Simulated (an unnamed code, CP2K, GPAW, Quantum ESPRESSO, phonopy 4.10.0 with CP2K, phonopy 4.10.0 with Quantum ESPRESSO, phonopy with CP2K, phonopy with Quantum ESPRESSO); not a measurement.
# NaCl (Fm-3m): frozen phonons in the unit cell, part 2 of 2

Aim: the zone-centre modes of NaCl (Fm-3m) from the forces on displaced atoms, in more than one program.

unnamed code; DFT PBEsol, scalar-relativistic, plane waves, PAW (first level; the others are named where they enter).

So far, highest optical zone-centre mode (no LO-TO term) (cm⁻¹): step 5 (linear response in the unnamed code) 166.

The database entry behind the starting cell differs from later determinations by our own check (an axis about 0.4 % short against later determinations), so it need not match the best structure at ambient conditions.

## Step 6: Displaced cells, Quantum ESPRESSO PBEsol

At the zone centre all cells move alike, so single atoms of the unit cell are moved, by 0.01 Å along the few directions that symmetry leaves unlike. Plane waves with GBRV ultrasoft potentials: the basis doesn't move with the atoms and converges with the cutoff.

This step: DFT PBEsol, plane waves, GBRV ultrasoft pseudopotentials (Quantum ESPRESSO 7.5).

forces.py

```python
import os
import numpy as np
from ase.io import read, write
from ase.calculators.espresso import Espresso, EspressoProfile
from glob import glob

def calculator(label):
    return Espresso(profile=EspressoProfile(command='mpirun -n 2 pw.x -nk 2', pseudo_dir=os.path.abspath('pseudo')), directory=label,
                    pseudopotentials={'Na': 'Na.upf', 'Cl': 'Cl.upf'}, kpts=(8, 8, 8),
                    input_data=dict(ecutwfc=45.0, ecutrho=270.0, occupations='smearing', smearing='gaussian', degauss=0.002, conv_thr=1e-10,
                                    mixing_beta=0.7, electron_maxstep=200, tprnfor=True, tstress=False))

forces = []
for name in sorted(glob('POSCAR-*')):
    atoms = read(name, format='vasp')
    atoms.calc = calculator(name.replace('POSCAR', 'disp'))
    forces.append(atoms.get_forces())
    print(name, 'energy', round(atoms.get_potential_energy(), 6), 'eV  largest force', round(float(abs(forces[-1]).max()), 5), 'eV/A', flush=True)
np.save('forces.npy', np.array(forces))
```

POSCAR

```
Na Cl
 1.0000000000000000
    -2.8009754451000002    0.0000000000000000    2.8009754451000002
     0.0000000000000000    2.8009754451000002    2.8009754451000002
    -2.8009754451000002    2.8009754451000002    0.0000000000000000
 Na  Cl 
   1   1
Direct
 -0.0000000000000000  0.0000000000000000 -0.0000000000000000
  0.4999999999999999  0.4999999999999999  0.4999999999999999
```

displace.py

```python
import phonopy
from phonopy.interface.calculator import read_crystal_structure, write_supercells_with_displacements

cell, info = read_crystal_structure('POSCAR', interface_mode='vasp')
ph = phonopy.Phonopy(cell, supercell_matrix=[1, 1, 1], primitive_matrix='P')
ph.generate_displacements(distance=0.01)
write_supercells_with_displacements('vasp', ph.supercell, ph.supercells_with_displacements)
ph.save('phonopy_disp.yaml')
print(len(ph.supercells_with_displacements), 'displaced supercells of', len(ph.supercell), 'atoms')
```

The run is started by

```sh
$ python displace.py
$ python forces.py
```

Log:

```text
POSCAR-001 energy -1750.136772 eV  largest force 0.01032 eV/A
POSCAR-002 energy -1750.136772 eV  largest force 0.01032 eV/A
```

The largest force component is 0.010 eV/Å.

## Step 7: Force constants by phonopy, Quantum ESPRESSO PBEsol

Forces over shifts give the constants, symmetry fills in the rest, and the drift of the forces is removed so that the acoustic modes vanish at Γ.

phonons.py

```python
import numpy as np
import phonopy

ph = phonopy.load('phonopy_disp.yaml', produce_fc=False, is_nac=False)
f = np.load('forces.npy')
ph.forces = f - f.mean(axis=1, keepdims=True)
ph.produce_force_constants()
ph.symmetrize_force_constants()
ph.run_qpoints([[0, 0, 0]])
print('THz', np.round(ph.qpoints.frequencies[0], 3))
ph.set_irreps([0, 0, 0], degeneracy_tolerance=0.05)
ph.show_irreps()
```

The run is started by

```sh
$ python phonons.py
```

Log:

```text
THz [-0.     0.     0.     5.057  5.057  5.057]

-------------------------------
  Irreducible representations
-------------------------------
q-point: [0. 0. 0.]
Point group: m-3m
Point group at q-point: m-3m

Original rotation matrices:

     1         2         3         4         5         6
 --------  --------  --------  --------  --------  --------
  1  0  0  -1  0  0   1  1  1  -1 -1 -1   0  1  0   0 -1  0
  0  1  0   0 -1  0   0  0 -1   0  0  1   1  0  0  -1  0  0
  0  0  1   0  0 -1  -1  0  0   1  0  0  -1 -1 -1   1  1  1

     7         8         9        10        11        12
 --------  --------  --------  --------  --------  --------
  0  0 -1   0  0  1   0  0  1   0  0 -1  -1  0  0   1  0  0
  1  1  1  -1 -1 -1  -1 -1 -1   1  1  1   0 -1  0   0  1  0
  0 -1  0   0  1  0   1  0  0  -1  0  0   1  1  1  -1 -1 -1

    13        14        15        16        17        18
 --------  --------  --------  --------  --------  --------
 -1 -1 -1   1  1  1   0 -1  0   0  1  0   0  0  1   0  0 -1
  0  0  1   0  0 -1  -1  0  0   1  0  0   0  1  0   0 -1  0
  0  1  0   0 -1  0   0  0 -1   0  0  1  -1 -1 -1   1  1  1

    19        20        21        22        23        24
 --------  --------  --------  --------  --------  --------
 -1  0  0   1  0  0  -1 -1 -1   1  1  1   0 -1  0   0  1  0
  0  0 -1   0  0  1   1  0  0  -1  0  0   1  1  1  -1 -1 -1
  0 -1  0   0  1  0   0  0  1   0  0 -1  -1  0  0   1  0  0

    25        26        27        28        29        30
 --------  --------  --------  --------  --------  --------
  1  0  0  -1  0  0   1  1  1  -1 -1 -1   0  1  0   0 -1  0
 -1 -1 -1   1  1  1   0 -1  0   0  1  0   0  0  1   0  0 -1
  0  1  0   0 -1  0   0  0 -1   0  0  1   1  0  0  -1  0  0

    31        32        33        34        35        36
 --------  --------  --------  --------  --------  --------
  0  0 -1   0  0  1  -1 -1 -1   1  1  1   0 -1  0   0  1  0
[...]
37        38        39        40        41        42
 --------  --------  --------  --------  --------  --------
[...]
43        44        45        46        47        48
 --------  --------  --------  --------  --------  --------
[...]
Transformation matrix:

-0.500  0.000 -0.500
 0.000  0.500  0.500
 0.500  0.500  0.000

Rotation matrices after transformation matrix:

     E         i        C4        S4       C4^2       sgh
 --------  --------  --------  --------  --------  --------
[...]
C4        S4       C4^2       sgh       C2        sgd
 --------  --------  --------  --------  --------  --------
[...]
C4^2       sgh       C2        sgd       C3        S6
 --------  --------  --------  --------  --------  --------
[...]
C2        sgd       C3        S6        C4        S4
 --------  --------  --------  --------  --------  --------
[...]
C3        S6        C2        sgd       C3        S6
 --------  --------  --------  --------  --------  --------
[...]
C4        S4        C3        S6        C4        S4
 --------  --------  --------  --------  --------  --------
[...]
0  1  0   0 -1  0   0  0  1   0  0 -1   0  0  1   0  0 -1
  1  0  0  -1  0  0   1  0  0  -1  0  0   0 -1  0   0  1  0

    C3        S6        C2        sgd       C3        S6
 --------  --------  --------  --------  --------  --------
  0 -1  0   0  1  0  -1  0  0   1  0  0   0 -1  0   0  1  0
  0  0  1   0  0 -1   0  0  1   0  0 -1   0  0 -1   0  0  1
 -1  0  0   1  0  0   0  1  0   0 -1  0   1  0  0  -1  0  0

    C2        sgd       C3        S6        C4        S4
 --------  --------  --------  --------  --------  --------
 -1  0  0   1  0  0   0  1  0   0 -1  0   1  0  0  -1  0  0
  0  0 -1   0  0  1   0  0 -1   0  0  1   0  0 -1   0  0  1
  0 -1  0   0  1  0  -1  0  0   1  0  0   0  1  0   0 -1  0

Character table:

  1 (  -0.000): T1u
    ( 3,   0.0) ( 3, 180.0) ( 1,   0.0) ( 1, 180.0) ( 1, 180.0) ( 1,   0.0)
    ( 1,   0.0) ( 1, 180.0) ( 1, 180.0) ( 1,   0.0) ( 1, 180.0) ( 1,   0.0)
    ( 1, 180.0) ( 1,   0.0) ( 1, 180.0) ( 1,   0.0) ( 0,   0.0) ( 0,   0.0)
    ( 1, 180.0) ( 1,   0.0) ( 0,   0.0) ( 0,   0.0) ( 1,   0.0) ( 1, 180.0)
    ( 0,   0.0) ( 0,   0.0) ( 1, 180.0) ( 1,   0.0) ( 0,   0.0) ( 0,   0.0)
    ( 1,   0.0) ( 1, 180.0) ( 0,   0.0) ( 0,   0.0) ( 1,   0.0) ( 1, 180.0)
    ( 0,   0.0) ( 0,   0.0) ( 1, 180.0) ( 1,   0.0) ( 0,   0.0) ( 0,   0.0)
    ( 1, 180.0) ( 1,   0.0) ( 0,   0.0) ( 0,   0.0) ( 1,   0.0) ( 1, 180.0)

  4 (   5.057): T1u
    ( 3,   0.0) ( 3, 180.0) ( 1,   0.0) ( 1, 180.0) ( 1, 180.0) ( 1,   0.0)
    ( 1,   0.0) ( 1, 180.0) ( 1, 180.0) ( 1,   0.0) ( 1, 180.0) ( 1,   0.0)
    ( 1, 180.0) ( 1,   0.0) ( 1, 180.0) ( 1,   0.0) ( 0,   0.0) ( 0,   0.0)
    ( 1, 180.0) ( 1,   0.0) ( 0,   0.0) ( 0,   0.0) ( 1,   0.0) ( 1, 180.0)
    ( 0,   0.0) ( 0,   0.0) ( 1, 180.0) ( 1,   0.0) ( 0,   0.0) ( 0,   0.0)
    ( 1,   0.0) ( 1, 180.0) ( 0,   0.0) ( 0,   0.0) ( 1,   0.0) ( 1, 180.0)
    ( 0,   0.0) ( 0,   0.0) ( 1, 180.0) ( 1,   0.0) ( 0,   0.0) ( 0,   0.0)
    ( 1, 180.0) ( 1,   0.0) ( 0,   0.0) ( 0,   0.0) ( 1,   0.0) ( 1, 180.0)
```

Worked out from the results:

```yaml
highest_optical_zone_centre_mode_no_lo_to_term: 168.7 cm⁻¹
lowest_optical_zone_centre_mode: 168.7 cm⁻¹
```

No LO-TO term; unit eigenvectors of the mass-weighted matrix. Modes at Γ, with each element's share of the kinetic energy:

| mode | frequency (cm⁻¹) | symmetry | Na % | Cl % |
| --- | --- | --- | --- | --- |
| 1 | 0.0 | T1u | 39 | 61 |
| 2 | 0.0 | T1u | 39 | 61 |
| 3 | 0.0 | T1u | 39 | 61 |
| 4 | 168.7 | T1u | 61 | 39 |
| 5 | 168.7 | T1u | 61 | 39 |
| 6 | 168.7 | T1u | 61 | 39 |

The highest optical mode goes from 166.4 cm⁻¹ in the first level to 168.7 cm⁻¹ in the same cell.

## Step 8: Side by side: unnamed-code PBEsol and Quantum ESPRESSO PBEsol GBRV ultrasoft 45

Modes are matched by rank at each shared wavevector, so modes of unlike symmetry can be paired where their order differs.

Numbers from this step:

```yaml
root_mean_square_difference: 2.3 cm⁻¹
largest_difference: 2.3 cm⁻¹
```

Mode numbers are those of the first run; the acoustic modes at Γ are left out. Frequencies side by side, by row:

```csv
q (reciprocal lattice),mode,unnamed-code PBEsol (cm⁻¹),Quantum ESPRESSO PBEsol GBRV ultrasoft 45 (cm⁻¹)
0 0 0,4,166.4,168.7
0 0 0,5,166.4,168.7
0 0 0,6,166.4,168.7
```

The largest difference on the solved modes is 2.3 cm⁻¹, 1.4 % of the first level's highest frequency.

## Step 9: Forces on displaced atoms, GPAW LDA dzp

Atomic orbitals (dzp) on a grid make a smaller and less complete basis than plane waves.

This step: DFT LDA, scalar-relativistic, numerical atomic orbitals (dzp), GPAW PAW setups (GPAW 26.7.0).

forces.py

```python
import os
import numpy as np
from ase.io import read, write
from gpaw import GPAW, FermiDirac
from glob import glob
from ase.parallel import parprint, world

def calculator(label):
    return GPAW(mode='lcao', basis='dzp', h=0.14, xc='LDA', kpts={'size': (8, 8, 8), 'gamma': True},
                occupations=FermiDirac(0.01), convergence={'density': 1e-7}, maxiter=200, txt=label + '.txt')

forces = []
for name in sorted(glob('POSCAR-*')):
    atoms = read(name, format='vasp')
    atoms.calc = calculator(name.replace('POSCAR', 'disp'))
    forces.append(atoms.get_forces())
    parprint(name, 'energy', round(atoms.get_potential_energy(), 6), 'eV  largest force', round(float(abs(forces[-1]).max()), 5), 'eV/A', flush=True)
if world.rank == 0:
    np.save('forces.npy', np.array(forces))
```

POSCAR is that of step 6.

displace.py is that of step 6.

The run is started by

```sh
$ python displace.py
$ mpirun -n 2 gpaw python forces.py
```

Log:

```text
POSCAR-001 energy -7.228325 eV  largest force 0.01037 eV/A
```

The run was cut off at its time limit.

The time allotted to this level ran out, so this level gives no phonons.

## Step 10: Forces on displaced atoms, CP2K GFN1-xTB

Extended tight binding keeps a minimal basis and fitted matrix elements, to save cost against DFT; its parameters were fitted to molecules.

This step: GFN1-xTB tight binding, periodic (CP2K 2026.2).

forces.py

```python
import os
import numpy as np
from ase.io import read, write
from ase.calculators.cp2k import CP2K
from glob import glob

INP = '''&FORCE_EVAL
 &DFT
  &QS
   METHOD xTB
   EPS_DEFAULT 1E-12
   &XTB
    GFN_TYPE 1
    DO_EWALD T
    CHECK_ATOMIC_CHARGES F
   &END
  &END
  &POISSON
   &EWALD
    EWALD_TYPE SPME
    ALPHA 1.0
    GMAX 75
   &END
  &END
  &KPOINTS
   SCHEME MONKHORST-PACK 8 8 8
   GAMMA_CENTERED T
  &END
  &SCF
   EPS_SCF 1E-6
   SCF_GUESS ATOMIC
   ADDED_MOS 8
   &DIAGONALIZATION
   &END
   &MIXING
    METHOD BROYDEN_MIXING
    ALPHA 0.2
    NBUFFER 10
   &END
   &SMEAR
    METHOD FERMI_DIRAC
    ELECTRONIC_TEMPERATURE 300
   &END
  &END
 &END
&END'''

def calculator(label):
    return CP2K(command='mpirun -n 2 cp2k.psmp -s', label=label, xc=None, basis_set=None, basis_set_file=None, potential_file=None,
                pseudo_potential=None, cutoff=None, max_scf=200, poisson_solver=None, stress_tensor=False, print_level='MEDIUM', inp=INP)

forces = []
for name in sorted(glob('POSCAR-*')):
    atoms = read(name, format='vasp')
    atoms.calc = calculator(name.replace('POSCAR', 'disp'))
    forces.append(atoms.get_forces())
    print(name, 'energy', round(atoms.get_potential_energy(), 6), 'eV  largest force', round(float(abs(forces[-1]).max()), 5), 'eV/A', flush=True)
    atoms.calc.close()
np.save('forces.npy', np.array(forces))
```

POSCAR is that of step 9.

Changes to displace.py since step 9:

```diff
@@ -5,3 +5,3 @@
 ph = phonopy.Phonopy(cell, supercell_matrix=[1, 1, 1], primitive_matrix='P')
-ph.generate_displacements(distance=0.01)
+ph.generate_displacements(distance=0.03)
 write_supercells_with_displacements('vasp', ph.supercell, ph.supercells_with_displacements)
```

The run is started by

```sh
$ python displace.py
$ python forces.py
```

Log:

```text
POSCAR-001 energy -128.304432 eV  largest force 0.01642 eV/A
POSCAR-002 energy -128.304432 eV  largest force 0.01642 eV/A
```

Worked out from the results:

```
net force left over, by displaced cell : 0, 0 eV/Å
```

The largest force component is 0.016 eV/Å.

## Step 11: From forces to phonons, CP2K GFN1-xTB

phonons.py is that of step 7.

The run is started by

```sh
$ python phonons.py
```

Log:

```text
THz [-0.    -0.     0.     3.683  3.683  3.683]

-------------------------------
  Irreducible representations
-------------------------------
q-point: [0. 0. 0.]
Point group: m-3m
Point group at q-point: m-3m

Original rotation matrices:

     1         2         3         4         5         6
 --------  --------  --------  --------  --------  --------
  1  0  0  -1  0  0   1  1  1  -1 -1 -1   0  1  0   0 -1  0
  0  1  0   0 -1  0   0  0 -1   0  0  1   1  0  0  -1  0  0
  0  0  1   0  0 -1  -1  0  0   1  0  0  -1 -1 -1   1  1  1

     7         8         9        10        11        12
 --------  --------  --------  --------  --------  --------
  0  0 -1   0  0  1   0  0  1   0  0 -1  -1  0  0   1  0  0
  1  1  1  -1 -1 -1  -1 -1 -1   1  1  1   0 -1  0   0  1  0
  0 -1  0   0  1  0   1  0  0  -1  0  0   1  1  1  -1 -1 -1

    13        14        15        16        17        18
 --------  --------  --------  --------  --------  --------
 -1 -1 -1   1  1  1   0 -1  0   0  1  0   0  0  1   0  0 -1
  0  0  1   0  0 -1  -1  0  0   1  0  0   0  1  0   0 -1  0
  0  1  0   0 -1  0   0  0 -1   0  0  1  -1 -1 -1   1  1  1

    19        20        21        22        23        24
 --------  --------  --------  --------  --------  --------
 -1  0  0   1  0  0  -1 -1 -1   1  1  1   0 -1  0   0  1  0
  0  0 -1   0  0  1   1  0  0  -1  0  0   1  1  1  -1 -1 -1
  0 -1  0   0  1  0   0  0  1   0  0 -1  -1  0  0   1  0  0

    25        26        27        28        29        30
 --------  --------  --------  --------  --------  --------
  1  0  0  -1  0  0   1  1  1  -1 -1 -1   0  1  0   0 -1  0
 -1 -1 -1   1  1  1   0 -1  0   0  1  0   0  0  1   0  0 -1
  0  1  0   0 -1  0   0  0 -1   0  0  1   1  0  0  -1  0  0

    31        32        33        34        35        36
 --------  --------  --------  --------  --------  --------
  0  0 -1   0  0  1  -1 -1 -1   1  1  1   0 -1  0   0  1  0
[...]
37        38        39        40        41        42
 --------  --------  --------  --------  --------  --------
[...]
43        44        45        46        47        48
 --------  --------  --------  --------  --------  --------
[...]
Transformation matrix:

-0.500  0.000 -0.500
 0.000  0.500  0.500
 0.500  0.500  0.000

Rotation matrices after transformation matrix:

     E         i        C4        S4       C4^2       sgh
 --------  --------  --------  --------  --------  --------
[...]
C4        S4       C4^2       sgh       C2        sgd
 --------  --------  --------  --------  --------  --------
[...]
C4^2       sgh       C2        sgd       C3        S6
 --------  --------  --------  --------  --------  --------
[...]
C2        sgd       C3        S6        C4        S4
 --------  --------  --------  --------  --------  --------
[...]
C3        S6        C2        sgd       C3        S6
 --------  --------  --------  --------  --------  --------
[...]
C4        S4        C3        S6        C4        S4
 --------  --------  --------  --------  --------  --------
[...]
0  1  0   0 -1  0   0  0  1   0  0 -1   0  0  1   0  0 -1
  1  0  0  -1  0  0   1  0  0  -1  0  0   0 -1  0   0  1  0

    C3        S6        C2        sgd       C3        S6
 --------  --------  --------  --------  --------  --------
  0 -1  0   0  1  0  -1  0  0   1  0  0   0 -1  0   0  1  0
  0  0  1   0  0 -1   0  0  1   0  0 -1   0  0 -1   0  0  1
 -1  0  0   1  0  0   0  1  0   0 -1  0   1  0  0  -1  0  0

    C2        sgd       C3        S6        C4        S4
 --------  --------  --------  --------  --------  --------
 -1  0  0   1  0  0   0  1  0   0 -1  0   1  0  0  -1  0  0
  0  0 -1   0  0  1   0  0 -1   0  0  1   0  0 -1   0  0  1
  0 -1  0   0  1  0  -1  0  0   1  0  0   0  1  0   0 -1  0

Character table:

  1 (  -0.000): T1u
    ( 3,   0.0) ( 3, 180.0) ( 1,   0.0) ( 1, 180.0) ( 1, 180.0) ( 1,   0.0)
    ( 1,   0.0) ( 1, 180.0) ( 1, 180.0) ( 1,   0.0) ( 1, 180.0) ( 1,   0.0)
    ( 1, 180.0) ( 1,   0.0) ( 1, 180.0) ( 1,   0.0) ( 0,   0.0) ( 0,   0.0)
    ( 1, 180.0) ( 1,   0.0) ( 0,   0.0) ( 0,   0.0) ( 1,   0.0) ( 1, 180.0)
    ( 0,   0.0) ( 0,   0.0) ( 1, 180.0) ( 1,   0.0) ( 0,   0.0) ( 0,   0.0)
    ( 1,   0.0) ( 1, 180.0) ( 0,   0.0) ( 0,   0.0) ( 1,   0.0) ( 1, 180.0)
    ( 0,   0.0) ( 0,   0.0) ( 1, 180.0) ( 1,   0.0) ( 0,   0.0) ( 0,   0.0)
    ( 1, 180.0) ( 1,   0.0) ( 0,   0.0) ( 0,   0.0) ( 1,   0.0) ( 1, 180.0)

  4 (   3.683): T1u
    ( 3,   0.0) ( 3, 180.0) ( 1,   0.0) ( 1, 180.0) ( 1, 180.0) ( 1,   0.0)
    ( 1,   0.0) ( 1, 180.0) ( 1, 180.0) ( 1,   0.0) ( 1, 180.0) ( 1,   0.0)
    ( 1, 180.0) ( 1,   0.0) ( 1, 180.0) ( 1,   0.0) ( 0,   0.0) ( 0,   0.0)
    ( 1, 180.0) ( 1,   0.0) ( 0,   0.0) ( 0,   0.0) ( 1,   0.0) ( 1, 180.0)
    ( 0,   0.0) ( 0,   0.0) ( 1, 180.0) ( 1,   0.0) ( 0,   0.0) ( 0,   0.0)
    ( 1,   0.0) ( 1, 180.0) ( 0,   0.0) ( 0,   0.0) ( 1,   0.0) ( 1, 180.0)
    ( 0,   0.0) ( 0,   0.0) ( 1, 180.0) ( 1,   0.0) ( 0,   0.0) ( 0,   0.0)
    ( 1, 180.0) ( 1,   0.0) ( 0,   0.0) ( 0,   0.0) ( 1,   0.0) ( 1, 180.0)
```

Worked out from the results:

```yaml
highest_optical_zone_centre_mode_no_lo_to_term: 122.8 cm⁻¹
lowest_optical_zone_centre_mode: 122.8 cm⁻¹
```

No LO-TO term; unit eigenvectors of the mass-weighted matrix. The modes at Γ (shares of kinetic energy by element, %):

```csv
mode,frequency (cm⁻¹),symmetry,Na %,Cl %
1,0.0,T1u,39,61
2,0.0,T1u,39,61
3,0.0,T1u,39,61
4,122.9,T1u,61,39
5,122.9,T1u,61,39
6,122.9,T1u,61,39
```

The highest optical mode goes from 166 cm⁻¹ in the first level to 123 cm⁻¹ in the same cell, which was relaxed with PBEsol and not with GFN1-xTB.

## Step 12: The two compared: unnamed-code PBEsol and CP2K GFN1-xTB

Numbers from this step:

```
root-mean-square difference : 43.5 cm⁻¹
largest difference          : 43.5 cm⁻¹
```

Optical modes, paired by symmetry label. Frequencies side by side, by row:

```
q (reciprocal lattice)  mode  unnamed PBEsol (cm⁻¹)  CP2K GFN1-xTB (cm⁻¹)
                 0 0 0     4                 166.4                 122.9
                 0 0 0     5                 166.4                 122.9
                 0 0 0     6                 166.4                 122.9
```

The largest difference on the solved modes is 43.5 cm⁻¹, 26 % of the first level's highest frequency, on a mode that goes from 166 to 123 cm⁻¹.

## Step 13: The ladder

Results are set side by side.

Optical modes at the zone centre, no LO-TO term. Levels:

```
                                    level  volume (Å³/atom)  highest (cm⁻¹)  median (cm⁻¹)  lowest optical (cm⁻¹)  imaginary modes  CPU time (s)
                           unnamed PBEsol             21.98           166.4          166.4                  166.4                0           7.1
Quantum ESPRESSO PBEsol GBRV ultrasoft 45             21.98           168.7          168.7                  168.7                0             -
                            CP2K GFN1-xTB             21.98           122.8          122.8                  122.8                0             -
```

The highest mode spans 122.8 to 168.7 cm⁻¹ over the rows.

## Step 14: Outcome

* space group after relaxation: Fm-3m
* volume per atom: 22.0 Å³
* gap on the k-mesh: 5.01 eV
* highest and lowest optical mode, unnamed-code PBEsol: 166 and 166 cm⁻¹
* highest and lowest optical mode, Quantum ESPRESSO PBEsol GBRV ultrasoft 45: 169 and 169 cm⁻¹
* highest and lowest optical mode, CP2K GFN1-xTB: 123 and 123 cm⁻¹
* highest optical zone-centre mode (no LO-TO term) (first level): 166.4 cm⁻¹

**Reading.** With unnamed-code PBEsol the optical modes of NaCl at the zone centre lie at 166 cm⁻¹, so it is stable at Γ. Without the LO-TO term the highest polar mode is the transverse one. In the first level's cell, Quantum ESPRESSO PBEsol GBRV ultrasoft 45 misses unnamed-code PBEsol by 1.4 %, and CP2K GFN1-xTB, the farthest, misses it by 26 % of its highest frequency (root mean square). Quantum ESPRESSO PBEsol GBRV ultrasoft 45 and CP2K GFN1-xTB stand 28 % apart by the same measure. Where modes are paired by rank, a crossing of modes can hide larger changes than these shares show. No phonons were obtained from GPAW LDA dzp. No row of the table has an imaginary mode at the zone centre; other wavevectors were not solved. No LO-TO term was added to the displaced-cell results, so polar modes near Γ lack their splitting. Fitted and semiempirical models are trusted only near the systems that they were fitted to. These are harmonic frequencies at zero temperature: anharmonic shifts and linewidths and thermal expansion are left out.

[Host names and launcher messages were left out of these logs when they were recorded.]

[Logs are printed without paths, hosts, clocks, repeated set-up lines and the standing remarks that a program may print on its own settings, such as how far it seeks lower states.]

[Hosts, paths, dates, database ids (printed as entryN), source tags and the programs' standing remarks are cut or masked in the printed files.]
